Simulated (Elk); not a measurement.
**Fe2As: parallel, opposed and spinless runs**

Wanted: the moments of Fe2As and the energy of each order that was tried.

Main program and level: Elk 11.2.3 (patched build); PBE; all-electron APW+lo, Dirac cores, scalar-relativistic bands.

This is a report of a sequence of runs, with most program output left out.

The database entry behind the starting cell is an old determination (1935), so it need not match the best structure at ambient conditions.

### Step 1. Set-up

The structure is tetragonal, space group P4/nmm (No. 129). Conventional cell: a = 3.627 Å, b = 3.627 Å, c = 5.973 Å, α = 90.00°, β = 90.00°, γ = 90.00°. Nearest to Fe lie 4 As at 2.41 Å and 8 Fe at 2.56 to 2.68 Å. Fe has 5 As at 2.42 to 2.59 Å and 4 Fe at 2.68 Å nearest. Nearest to As lie 9 Fe at 2.41 to 2.59 Å. Farther neighbours are not listed.

### Step 2. Run 1 (ferro ++++)

The parallel start comes first: it fits the smallest cell, keeps the most symmetry and shows whether parallel moments form.

The last three numbers of an atom's line are a seed field in its sphere. It points against the wanted moment and shrinks by the factor reducebf each loop.

Input file elk.in:

```
tasks
  0
  33
  73

xctype
  20

rgkmax
  7.0

nempty
  8

swidth
  0.001837

reducebf
  0.5

epsengy
  1e-05

maxscl
  100

lmaxi
  3

spinpol
  .true.

sppath
  './'

avec
  6.85403665402 0.00000000000 0.00000000000
  0.00000000000 6.85403665402 0.00000000000
  0.00000000000 0.00000000000 11.28733414239

atoms
  2
  'Fe.in'
  4
  0.0000000000 0.0000000000 0.0000000000   0.000000 0.000000 -0.140000
  0.5000000000 0.5000000000 0.0000000000   0.000000 0.000000 -0.140000
  0.0000000000 0.5000000000 0.3300000000   0.000000 0.000000 -0.140000
  0.5000000000 0.0000000000 0.6700000000   0.000000 0.000000 -0.140000
  'As.in'
  2
  0.0000000000 0.5000000000 0.7350000000   0.000000 0.000000 0.000000
  0.5000000000 0.0000000000 0.2650000000   0.000000 0.000000 0.000000

ngridk
  8 8 8

plot3d
  0 0 0
  1 0 0
  0 1 0
  0 0 1
  19 19 30
```

Run with:

```sh
OMP_NUM_THREADS=8 elk
```

Elapsed: 10 min, on 8 threads of AMD EPYC 7B13 (Zen 3), shared host; peak memory 1.1 GiB.

Spin moment in the muffin-tin sphere by atom:

```
atom  spin moment in the muffin-tin sphere (μB)
 Fe1                                       1.02
 Fe2                                       1.02
 Fe3                                       2.33
 Fe4                                       2.33
 As5                                      -0.07
 As6                                      -0.07
```

Read from the output:

```yaml
density_of_states_at_the_fermi_level: 6.932 states/eV/cell
moment_between_the_spheres: -0.07116 μB
magnetization: 6.478 μB
final_state: ferromagnetic
```

After 38 cycles the largest moment stands at 2.33 μB.

### Step 3. Order 2, typed as antiferro +-+-

Another pattern of signs weighs the neighbour shells otherwise.

Changes to elk.in since step 2:

```diff
@@ -2,4 +2,2 @@
   0
-  33
-  73
 
@@ -45,5 +43,5 @@
   0.0000000000 0.0000000000 0.0000000000   0.000000 0.000000 -0.140000
-  0.5000000000 0.5000000000 0.0000000000   0.000000 0.000000 -0.140000
+  0.5000000000 0.5000000000 0.0000000000   0.000000 0.000000 0.140000
   0.0000000000 0.5000000000 0.3300000000   0.000000 0.000000 -0.140000
-  0.5000000000 0.0000000000 0.6700000000   0.000000 0.000000 -0.140000
+  0.5000000000 0.0000000000 0.6700000000   0.000000 0.000000 0.140000
   'As.in'
@@ -55,8 +53 @@
   8 8 8
-
-plot3d
-  0 0 0
-  1 0 0
-  0 1 0
-  0 0 1
-  19 19 30
```

Run with:

```sh
OMP_NUM_THREADS=8 elk
```

Wall time 39 min (8 threads); peak memory 1.1 GiB; 5 h of CPU time.

Spin moment in the muffin-tin sphere by atom:

| atom | spin moment in the muffin-tin sphere (μB) |
| --- | --- |
| Fe1 | 0.0064 |
| Fe2 | -0.0064 |
| Fe3 | 0.0001 |
| Fe4 | -0.0001 |
| As5 | 0.0000 |
| As6 | 0.0000 |

Numbers from this step:

* final state: non-magnetic

It lies 232 meV a seeded atom over the first start.

### Step 4. Order 3, typed as no spin polarisation

This run holds no moments, which gives a state to set the others against.

Input file elk.in:

```
tasks
  0

xctype
  20

rgkmax
  7.0

nempty
  8

swidth
  0.001837

epsengy
  1e-05

maxscl
  100

lmaxi
  3

sppath
  './'

avec
  6.85403665402 0.00000000000 0.00000000000
  0.00000000000 6.85403665402 0.00000000000
  0.00000000000 0.00000000000 11.28733414239

atoms
  2
  'Fe.in'
  4
  0.0000000000 0.0000000000 0.0000000000   0.000000 0.000000 0.000000
  0.5000000000 0.5000000000 0.0000000000   0.000000 0.000000 0.000000
  0.0000000000 0.5000000000 0.3300000000   0.000000 0.000000 0.000000
  0.5000000000 0.0000000000 0.6700000000   0.000000 0.000000 0.000000
  'As.in'
  2
  0.0000000000 0.5000000000 0.7350000000   0.000000 0.000000 0.000000
  0.5000000000 0.0000000000 0.2650000000   0.000000 0.000000 0.000000

ngridk
  8 8 8
```

Run with:

```sh
OMP_NUM_THREADS=8 elk
```

Elapsed: 40 s, on 8 threads; peak memory 0.41 GiB.

Numbers from this step:

* density of states at the Fermi level: 16.52 states/eV/cell
* final state: non-magnetic (no spin polarisation)

It lies 232 meV a seeded atom over the first start.

### Step 5. Energies of the orders

These are free energies at a smearing of 0.05 eV, so its entropy term is in the differences. They are divided by the number of seeded atoms, so that cells of unlike size compare.

Orders:

```
               start    final state  typed order kept  energy over the lowest (meV a seeded atom)  largest sphere moment (μB)  net moment (μB a primitive cell)  DOS at the Fermi level (states/eV a primitive cell)  mesh matched  CPU time (s)
          ferro ++++  ferromagnetic               yes                                           0                        2.33                             6.478                                                6.932           yes          4488
      antiferro +-+-   non-magnetic                no                                       231.6                     0.00636                                 0                                                16.52           yes         17955
no spin polarisation   non-magnetic                 -                                       231.5                           0                                 0                                                16.52           yes         300.4
```

### Step 6. Outcome

| Property | Result |
| --- | --- |
| lowest state found | ferromagnetic (typed ferro ++++) |
| largest site moment | 2.33 μB |
| next state | non-magnetic, 232 meV a seeded atom higher |
| energy gained by spin polarisation | 232 meV a seeded atom |

In words: The lowest state found is ferromagnetic, reached from the start ferro ++++, with moments up to 2.33 μB. 1 start left the typed pattern (a sign turned or a seeded moment died), so such an energy belongs to the state reached, not the one typed. Only 3 starts are shown; other collinear patterns, canted and longer-period orders are not.

[Logs and program files are shortened in this print: banners, set-up blocks, solver, clock and traceback lines can be left out without a mark of their own.]

[Logs are printed without paths, hosts, clocks, repeated set-up lines and the standing remarks that a program may print on its own settings, such as how far it seeks lower states.]

[Hosts, paths, dates, database ids (printed as entryN), source tags and the programs' standing remarks are cut or masked in the printed files.]

[Where a cell is said to come from a database of computed structures, the database is the Materials Project.]
